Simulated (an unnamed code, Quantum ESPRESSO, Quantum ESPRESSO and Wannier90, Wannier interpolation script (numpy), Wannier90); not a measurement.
**Spin Hall response of YHg**

How well does YHg turn a charge current into a spin current?

Calculated with Quantum ESPRESSO and Wannier90; PBE, plane waves, spinors with spin–orbit coupling; Wannier interpolation.

## 1. Set-up

Symmetry: Pm-3m, No. 221, cubic system. Conventional cell: a = 3.680 Å, b = 3.680 Å, c = 3.680 Å, α = 90.00°, β = 90.00°, γ = 90.00°. Y has 8 Hg at 3.19 Å nearest. Hg has 8 Y at 3.19 Å nearest. Farther neighbours are not listed.

The cell is taken from the Crystallography Open Database. 

## 2. SCF on spinors

A spin Hall current needs spin–orbit coupling here, so the states are spinors from the start. The run fixes the density and the energy scale for the windows of the Wannier step.

File scf.in:

```
&control
  calculation = 'scf', prefix = 'w', outdir = './tmp', pseudo_dir = './pseudo'
/
&system
  ibrav = 0, nat = 2, ntyp = 2
  ecutwfc = 61
  occupations = 'smearing', smearing = 'fd', degauss = 0.003675
  nbnd = 55
  noncolin = .true., lspinorb = .true.
/
&electrons
  conv_thr = 1e-09, mixing_beta = 0.4, mixing_mode = 'plain', electron_maxstep = 100
/
CELL_PARAMETERS angstrom
 3.68000000 0.00000000 0.00000000
 0.00000000 3.68000000 0.00000000
 0.00000000 0.00000000 3.68000000
ATOMIC_SPECIES
 Y 1.0 Y.upf
 Hg 1.0 Hg.upf
ATOMIC_POSITIONS crystal
 Y 0.50000000 0.50000000 0.50000000
 Hg 0.00000000 0.00000000 0.00000000
K_POINTS automatic
 6 6 6 0 0 0
```

Launch:

```
$ OMP_NUM_THREADS=1 mpirun -n 2 pw.x -nk 2 -in scf.in > scf.out
```

What it wrote:

```text
[excerpt: banner, timings and solver notes left out]
Program PWSCF v.7.5 starts
     bravais-lattice index     =            0
     lattice parameter (alat)  =       6.9542  a.u.
     unit-cell volume          =     336.3102 (a.u.)^3
     number of atoms/cell      =            2
     number of atomic types    =            2
     number of electrons       =        31.00
     number of Kohn-Sham states=           55
     kinetic-energy cutoff     =      61.0000  Ry
     charge density cutoff     =     244.0000  Ry
     scf convergence threshold =      1.0E-09
     mixing beta               =       0.4000
     number of iterations used =            8  plain     mixing
     Exchange-correlation= PBE
                           (   1   4   3   4   0   0   0)
     Non magnetic calculation with spin-orbit
     celldm(1)=   6.954192  celldm(2)=   0.000000  celldm(3)=   0.000000
     celldm(4)=   0.000000  celldm(5)=   0.000000  celldm(6)=   0.000000
     crystal axes: (cart. coord. in units of alat)
               a(1) = (   1.000000   0.000000   0.000000 )
               a(2) = (   0.000000   1.000000   0.000000 )
               a(3) = (   0.000000   0.000000   1.000000 )
     reciprocal axes: (cart. coord. in units 2 pi/alat)
               b(1) = (  1.000000  0.000000  0.000000 )
               b(2) = (  0.000000  1.000000  0.000000 )
               b(3) = (  0.000000  0.000000  1.000000 )
     PseudoPot. # 1 for Y  read from file:
     ./pseudo/Y.upf
     Pseudo is Norm-conserving + core correction, Zval = 11.0
     Generated using ONCVPSP code by D. R. Hamann
     PseudoPot. # 2 for Hg read from file:
     ./pseudo/Hg.upf
     Pseudo is Norm-conserving + core correction, Zval = 20.0
     Generated using ONCVPSP code by D. R. Hamann
     atomic species   valence    mass     pseudopotential
     Y                11.00     1.00000     Y ( 1.00)
     Hg               20.00     1.00000     Hg( 1.00)
     48 Sym. Ops., with inversion, found
   Cartesian axes
     site n.     atom                  positions (alat units)
         1        Y      tau(   1) = (   0.5000000   0.5000000   0.5000000  )
         2        Hg     tau(   2) = (   0.0000000   0.0000000   0.0000000  )
     number of k points=    20  Fermi-Dirac smearing, width (Ry)=  0.0037
                       cart. coord. in units 2pi/alat
        k(    1) = (   0.0000000   0.0000000   0.0000000), wk =   0.0046296
        k(    2) = (   0.0000000   0.0000000   0.1666667), wk =   0.0277778
[... cut ...]
   -29.0808 -29.0808 -10.1434 -10.1434  -8.7426  -8.7426  -8.6969  -8.6969
     5.6428   5.6428   5.6996   5.6996   7.2228   7.2228   7.5868   7.5868
     7.6905   7.6905   9.9624   9.9624  12.2575  12.2575  12.9007  12.9007
    15.6457  15.6457  16.6320  16.6320  16.9701  16.9701  18.2514  18.2514
    19.3695  19.3695  22.1295  22.1295  22.2369  22.2369  22.8102  22.8102
    24.0526  24.0526  25.6061  25.6061  30.3847  30.3866  30.4445
          k = 0.3333-0.5000-0.5000 (  2704 PWs)   bands (ev):
  -101.2391-101.2391 -63.2142 -63.2142 -44.9163 -44.9163 -44.9156 -44.9156
   -29.0769 -29.0769 -10.1568 -10.1568  -8.7588  -8.7588  -8.7128  -8.7128
     5.6828   5.6828   5.6871   5.6871   7.2122   7.2122   7.6297   7.6297
     7.7959   7.7959  10.5081  10.5081  12.0860  12.0860  12.5515  12.5515
    14.5838  14.5838  16.8557  16.8557  18.7692  18.7692  18.7902  18.7902
    18.9097  18.9097  20.4853  20.4853  22.7518  22.7518  23.4730  23.4730
    23.5870  23.5870  23.7888  23.7888  31.6975  31.6975  31.7817
          k =-0.5000-0.5000-0.5000 (  2608 PWs)   bands (ev):
  -101.2390-101.2390 -63.2143 -63.2143 -44.9160 -44.9160 -44.9160 -44.9160
   -29.0730 -29.0730 -10.1696 -10.1696  -8.7522  -8.7522  -8.7522  -8.7522
     5.7150   5.7150   5.7150   5.7150   7.2227   7.2227   7.8124   7.8124
     7.8124   7.8124  11.5984  11.5984  12.2059  12.2059  12.2651  12.2651
    12.2651  12.2651  18.9392  18.9392  18.9392  18.9392  19.4463  19.4463
    19.5370  19.5370  19.5370  19.5370  21.9833  21.9833  22.4871  22.4871
    23.2142  23.2142  23.2142  23.2142  34.3728  34.3731  34.3735
     the Fermi energy is    14.1005 ev
!    total energy              =    -415.40373196 Ry
     estimated scf accuracy    <          8.4E-11 Ry
     smearing contrib. (-TS)   =      -0.00132506 Ry
     internal energy E=F+TS    =    -415.40240689 Ry
     The total energy is F=E-TS. E is the sum of the following terms:
     one-electron contribution =    -179.56510807 Ry
     hartree contribution      =      98.77992332 Ry
     xc contribution           =     -71.31074781 Ry
     ewald contribution        =    -263.30647434 Ry
     convergence has been achieved in   9 iterations
     XML data file, charge density, pseudopotentials, collected wavefunctions
     Called by init_run:
     Called by electrons:
     Called by c_bands:
     Called by *egterg:
     Called by h_psi:
                                        0.00s GPU  (     403 calls)
     General routines
     Parallel routines
=------------------------------------------------------------------------------=
   JOB DONE.
=------------------------------------------------------------------------------=
=------------------------------------------------------------------------------=
   JOB DONE.
=------------------------------------------------------------------------------=
```

Elapsed: 49 s, on 2 MPI ranks of Arm Neoverse V1, shared host; 97 s of CPU time.

This step gave:

```
Fermi energy : 14.10 eV
```

The run, held to time reversal, converged; its Fermi energy lies at 14.10 eV on this program's zero.

## 3. States along a path

A path that lies mostly off the mesh serves as the test of the interpolation.

File bands.in:

```
&control
  calculation = 'bands', prefix = 'w', outdir = './tmp', pseudo_dir = './pseudo', verbosity = 'low'
/
&system
  ibrav = 0, nat = 2, ntyp = 2
  ecutwfc = 61
  occupations = 'smearing', smearing = 'fd', degauss = 0.003675
  nbnd = 55
  noncolin = .true., lspinorb = .true.
/
&electrons
  conv_thr = 1e-09, mixing_beta = 0.4, mixing_mode = 'plain', electron_maxstep = 100, diago_full_acc = .true.
/
CELL_PARAMETERS angstrom
 3.68000000 0.00000000 0.00000000
 0.00000000 3.68000000 0.00000000
 0.00000000 0.00000000 3.68000000
ATOMIC_SPECIES
 Y 1.0 Y.upf
 Hg 1.0 Hg.upf
ATOMIC_POSITIONS crystal
 Y 0.50000000 0.50000000 0.50000000
 Hg 0.00000000 0.00000000 0.00000000
K_POINTS crystal_b
6
 0.00000000 0.00000000 0.00000000 10
 0.00000000 0.50000000 0.00000000 10
 0.50000000 0.50000000 0.00000000 10
 0.00000000 0.00000000 0.00000000 10
 0.50000000 0.50000000 0.50000000 10
 0.00000000 0.50000000 0.00000000 10
```

Launch:

```
$ OMP_NUM_THREADS=1 mpirun -n 2 pw.x -nk 2 -in bands.in > bands.out
```

What it wrote:

```text
[excerpt: banner, timings and solver notes left out]
[banner, memory and clock lines left out]
     bravais-lattice index     =            0
     lattice parameter (alat)  =       6.9542  a.u.
     unit-cell volume          =     336.3102 (a.u.)^3
     number of atoms/cell      =            2
     number of atomic types    =            2
     number of electrons       =        31.00
     number of Kohn-Sham states=           55
     kinetic-energy cutoff     =      61.0000  Ry
     charge density cutoff     =     244.0000  Ry
     Exchange-correlation= PBE
[...]
-101.2390-101.2390 -63.2137 -63.2137 -44.9154 -44.9154 -44.9124 -44.9124
   -29.1037 -29.1037 -10.0784 -10.0784  -8.7161  -8.7161  -8.5290  -8.5290
     5.6148   5.6148   5.7046   5.7046   7.3218   7.3218   7.3406   7.3406
     7.5878   7.5878   9.1761   9.1761  10.4098  10.4098  14.0663  14.0663
    14.9162  14.9162  15.2372  15.2372  17.6112  17.6112  18.8465  18.8465
    22.7717  22.7717  23.2659  23.2659  23.9174  23.9174  24.9635  24.9635
    25.2905  25.2905  25.5118  25.5118  25.6050  25.6050  30.3659
     XML data file, pseudopotentials, collected wavefunctions
                                        0.00s GPU  (    1052 calls)
                                        0.00s GPU  (    1052 calls)
```

Run time: 86 s. Hardware: 2 MPI ranks.

## 4. States on the Wannier mesh

This interface needs every point of a uniform mesh, without symmetry, and many empty states for the outer window.

File nscf.in:

```
&control
  calculation = 'nscf', prefix = 'w', outdir = './tmp', pseudo_dir = './pseudo', verbosity = 'low'
/
&system
  ibrav = 0, nat = 2, ntyp = 2
  ecutwfc = 61
  occupations = 'smearing', smearing = 'fd', degauss = 0.003675
  nbnd = 90
  noncolin = .true., lspinorb = .true.
  nosym = .true., noinv = .true.
/
&electrons
  conv_thr = 1e-09, mixing_beta = 0.4, mixing_mode = 'plain', electron_maxstep = 100, diago_full_acc = .true.
/
CELL_PARAMETERS angstrom
 3.68000000 0.00000000 0.00000000
 0.00000000 3.68000000 0.00000000
 0.00000000 0.00000000 3.68000000
ATOMIC_SPECIES
 Y 1.0 Y.upf
 Hg 1.0 Hg.upf
ATOMIC_POSITIONS crystal
 Y 0.50000000 0.50000000 0.50000000
 Hg 0.00000000 0.00000000 0.00000000
K_POINTS crystal
64
 0.0000000000 0.0000000000 0.0000000000 0.01562500
 0.0000000000 0.0000000000 0.2500000000 0.01562500
 0.0000000000 0.0000000000 0.5000000000 0.01562500
 ... (the rest of the uniform mesh)
```

Launch:

```
$ OMP_NUM_THREADS=1 mpirun -n 2 pw.x -nk 2 -in nscf.in > nscf.out
```

What it wrote:

```text
[excerpt: banner, timings and solver notes left out]
[banner, memory and clock lines left out]
     bravais-lattice index     =            0
     lattice parameter (alat)  =       6.9542  a.u.
     unit-cell volume          =     336.3102 (a.u.)^3
     number of atoms/cell      =            2
     number of atomic types    =            2
     number of electrons       =        31.00
     number of Kohn-Sham states=           90
     kinetic-energy cutoff     =      61.0000  Ry
     charge density cutoff     =     244.0000  Ry
[...]
28.7170  28.7170  33.3057  33.3057  33.7628  33.7628  34.1302  34.1302
    34.6734  34.6734  34.8225  34.8225  34.8547  34.8547  36.1303  36.1303
    39.6915  39.6915  39.7151  39.7151  41.7884  41.7884  42.1064  42.1064
    43.6384  43.6384  44.6764  44.6764  45.0250  45.0250  45.3098  45.3098
    45.3782  45.3782
     the Fermi energy is    14.0028 ev
     (compare with:    14.1005 eV, computed in scf)
     XML data file, pseudopotentials, collected wavefunctions
                                        0.00s GPU  (    1255 calls)
                                        0.00s GPU  (    1255 calls)
```

Wall time 3.7 min (2 MPI ranks).

## 5. The interface to Wannier90

Overlaps between neighbouring points give spreads and the position operator; the spin matrices serve the spin current.

File pw2wan.in:

```
&inputpp
  outdir = './tmp', prefix = 'w', seedname = 'w'
  write_mmn = .true., write_amn = .true., write_spn = .true., spn_formatted = .true.
/
```

Launch:

```
$ OMP_NUM_THREADS=1 mpirun -n 2 pw2wannier90.x -in pw2wan.in > pw2wannier90.out
```

What it wrote:

```text
[excerpt: banner, timings and solver notes left out]
[banner, memory and clock lines left out]
     Reading nscf_save data
     ./tmp/w.save/
     IMPORTANT: XC functional enforced from input :
     Exchange-correlation= PBE
                           (   1   4   3   4   0   0   0)
     Any further DFT definition will be discarded
     Please, verify this is what you really want
     Reading collected, re-writing distributed wavefunctions
      Spin CASE ( non-collinear )
  Wannier mode is: standalone
  -----------------
  *** Reading nnkp
  -----------------
[...]
0.500000    0.500000    0.500000  1  1  1    1.000000
[... cut ...]
  *** Compute  A projections
  Number of local k points =       64
  AMN calculated
  ---------------
  *** Compute  M
  ---------------
  Number of local k points =       64
  MMN calculated
  ------------------
  *** Compute  Spin
  ------------------
  Number of local k points =       64
  SPIN calculated
  *** Orbital terms are not computed
  *** SHC terms are not computed
  ----------------
  *** Write bands
  ----------------
  *** Plot info is not printed
  *** Parity info is not printed
  ------------
  *** Stop pp
  ------------
     Internal routines:
     Internal routines:
```

Wall time 49 s (2 MPI ranks); 97 s of CPU time.

## 6. Wannier90

The subspace is chosen for smoothness across the zone with the frozen states kept; with no localisation steps the functions are the projections of the trial orbitals on that subspace.

File w.win:

```
num_wann = 36
num_bands = 74
exclude_bands = 1-16
dis_win_max = 43.76
dis_froz_max = 17.1
dis_num_iter = 100
dis_conv_tol = 1e-7
dis_mix_ratio = 0.8
num_iter = 0
conv_tol = 1e-6
conv_window = 4
num_print_cycles = 50
guiding_centres = true
spinors = true
spn_formatted = true
write_u_matrices = true
begin projections
f=0.500000,0.500000,0.500000:s;p;d
f=0.000000,0.000000,0.000000:s;p;d
end projections
begin unit_cell_cart
ang
 3.68000000 0.00000000 0.00000000
 0.00000000 3.68000000 0.00000000
 0.00000000 0.00000000 3.68000000
end unit_cell_cart
begin atoms_frac
Y 0.50000000 0.50000000 0.50000000
Hg 0.00000000 0.00000000 0.00000000
end atoms_frac
mp_grid = 4 4 4
begin kpoints
 0.0000000000 0.0000000000 0.0000000000
 0.0000000000 0.0000000000 0.2500000000
 0.0000000000 0.0000000000 0.5000000000
 ... (the rest of the uniform mesh)
end kpoints
```

Launch:

```
$ OMP_NUM_THREADS=1 mpirun -n 2 wannier90.x w > wannier90.out
```

What it wrote:

```text
[excerpt: banners, tables of k-points and intermediate centres left out]
                                    SYSTEM
                                    ------
                              Lattice Vectors (Ang)
                    a_1     3.680000   0.000000   0.000000
                    a_2     0.000000   3.680000   0.000000
                    a_3     0.000000   0.000000   3.680000
                   Unit Cell Volume:      49.83603  (Ang^3)
                        Reciprocal-Space Vectors (Ang^-1)
                    b_1     1.707387   0.000000   0.000000
                    b_2     0.000000   1.707387   0.000000
                    b_3     0.000000   0.000000   1.707387
 *----------------------------------------------------------------------------*
 |   Site       Fractional Coordinate          Cartesian Coordinate (Ang)     |
 +----------------------------------------------------------------------------+
 | y    1   0.50000   0.50000   0.50000   |    1.84000   1.84000   1.84000    |
 | hg   1   0.00000   0.00000   0.00000   |    0.00000   0.00000   0.00000    |
 *----------------------------------------------------------------------------*
                                ------------
                                K-POINT GRID
                                ------------
             Grid size =  4 x  4 x  4      Total points =   64
 *---------------------------------- MAIN ------------------------------------*
 |  Number of Wannier Functions               :                36             |
 |  Number of Objective Wannier Functions     :                36             |
 |  Number of input Bloch states              :                74             |
[... cut ...]
  WF centre and spread    4  (  1.840000,  1.840000,  1.840000 )     3.08863772
  WF centre and spread    5  (  1.840000,  1.840000,  1.840000 )     3.08865751
  WF centre and spread    6  (  1.840000,  1.840000,  1.840000 )     3.08865751
  WF centre and spread    7  (  1.840000,  1.840000,  1.840000 )     3.08865751
  WF centre and spread    8  (  1.840000,  1.840000,  1.840000 )     3.08865751
  WF centre and spread    9  (  1.840000,  1.840000,  1.840000 )     1.61508097
  WF centre and spread   10  (  1.840000,  1.840000,  1.840000 )     1.61508097
  WF centre and spread   11  (  1.840000,  1.840000,  1.840000 )     1.56419658
  WF centre and spread   12  (  1.840000,  1.840000,  1.840000 )     1.56419658
  WF centre and spread   13  (  1.840000,  1.840000,  1.840000 )     1.56419658
  WF centre and spread   14  (  1.840000,  1.840000,  1.840000 )     1.56419658
  WF centre and spread   15  (  1.840000,  1.840000,  1.840000 )     1.61508283
  WF centre and spread   16  (  1.840000,  1.840000,  1.840000 )     1.61508283
  WF centre and spread   17  (  1.840000,  1.840000,  1.840000 )     1.56419589
  WF centre and spread   18  (  1.840000,  1.840000,  1.840000 )     1.56419589
  WF centre and spread   19  ( -0.000000, -0.000000,  0.000000 )     1.74152835
  WF centre and spread   20  ( -0.000000, -0.000000,  0.000000 )     1.74152835
  WF centre and spread   21  ( -0.000000,  0.000000, -0.000000 )     2.06161067
  WF centre and spread   22  ( -0.000000, -0.000000, -0.000000 )     2.06161067
  WF centre and spread   23  ( -0.000000, -0.000000, -0.000000 )     2.06161304
  WF centre and spread   24  (  0.000000,  0.000000,  0.000000 )     2.06161304
  WF centre and spread   25  (  0.000000, -0.000000,  0.000000 )     2.06161304
  WF centre and spread   26  (  0.000000,  0.000000,  0.000000 )     2.06161304
  WF centre and spread   27  (  0.000000, -0.000000, -0.000000 )     0.75117386
  WF centre and spread   28  (  0.000000,  0.000000, -0.000000 )     0.75117386
  WF centre and spread   29  ( -0.000000, -0.000000,  0.000000 )     0.78526092
  WF centre and spread   30  (  0.000000,  0.000000, -0.000000 )     0.78526092
  WF centre and spread   31  ( -0.000000, -0.000000,  0.000000 )     0.78526092
  WF centre and spread   32  (  0.000000,  0.000000, -0.000000 )     0.78526092
  WF centre and spread   33  ( -0.000000,  0.000000,  0.000000 )     0.75117390
  WF centre and spread   34  (  0.000000,  0.000000, -0.000000 )     0.75117390
  WF centre and spread   35  ( -0.000000, -0.000000, -0.000000 )     0.78526112
  WF centre and spread   36  ( -0.000000,  0.000000,  0.000000 )     0.78526112
  Sum of centres and spreads ( 33.120000, 33.120000, 33.120000 )    63.67770043
         Spreads (Ang^2)       Omega I      =    37.176081699
        ================       Omega D      =     0.000929918
                               Omega OD     =    26.500688811
    Final Spread (Ang^2)       Omega Total  =    63.677700427
 Writing checkpoint file w.chk... done
 *---------------------------------------------------------------------------*
 |                               PLOTTING                                    |
 *---------------------------------------------------------------------------*
 *===========================================================================*
 *===========================================================================*
 All done: wannier90 exiting
```

This step gave:

```yaml
gauge_invariant_spread: 37.18 Å²
diagonal_spread: 9.30e-4 Å²
off_diagonal_spread: 26.50 Å²
total_spread: 63.68 Å²
```

[end of part 1 of 2]

[Logs and program files are shortened in this print: banners, set-up blocks, solver, clock and traceback lines can be left out without a mark of their own.]

[Logs are printed without paths, hosts, clocks, repeated set-up lines and the standing remarks that a program may print on its own settings, such as how far it seeks lower states.]

[Hosts, paths, dates, database ids (printed as entryN), source tags and the programs' standing remarks are cut or masked in the printed files.]

[Where a cell is said to come from a database of computed structures, the database is the Materials Project.]

[Lattice constants of own cells that a recipe calls measured were typed without a cited source.]
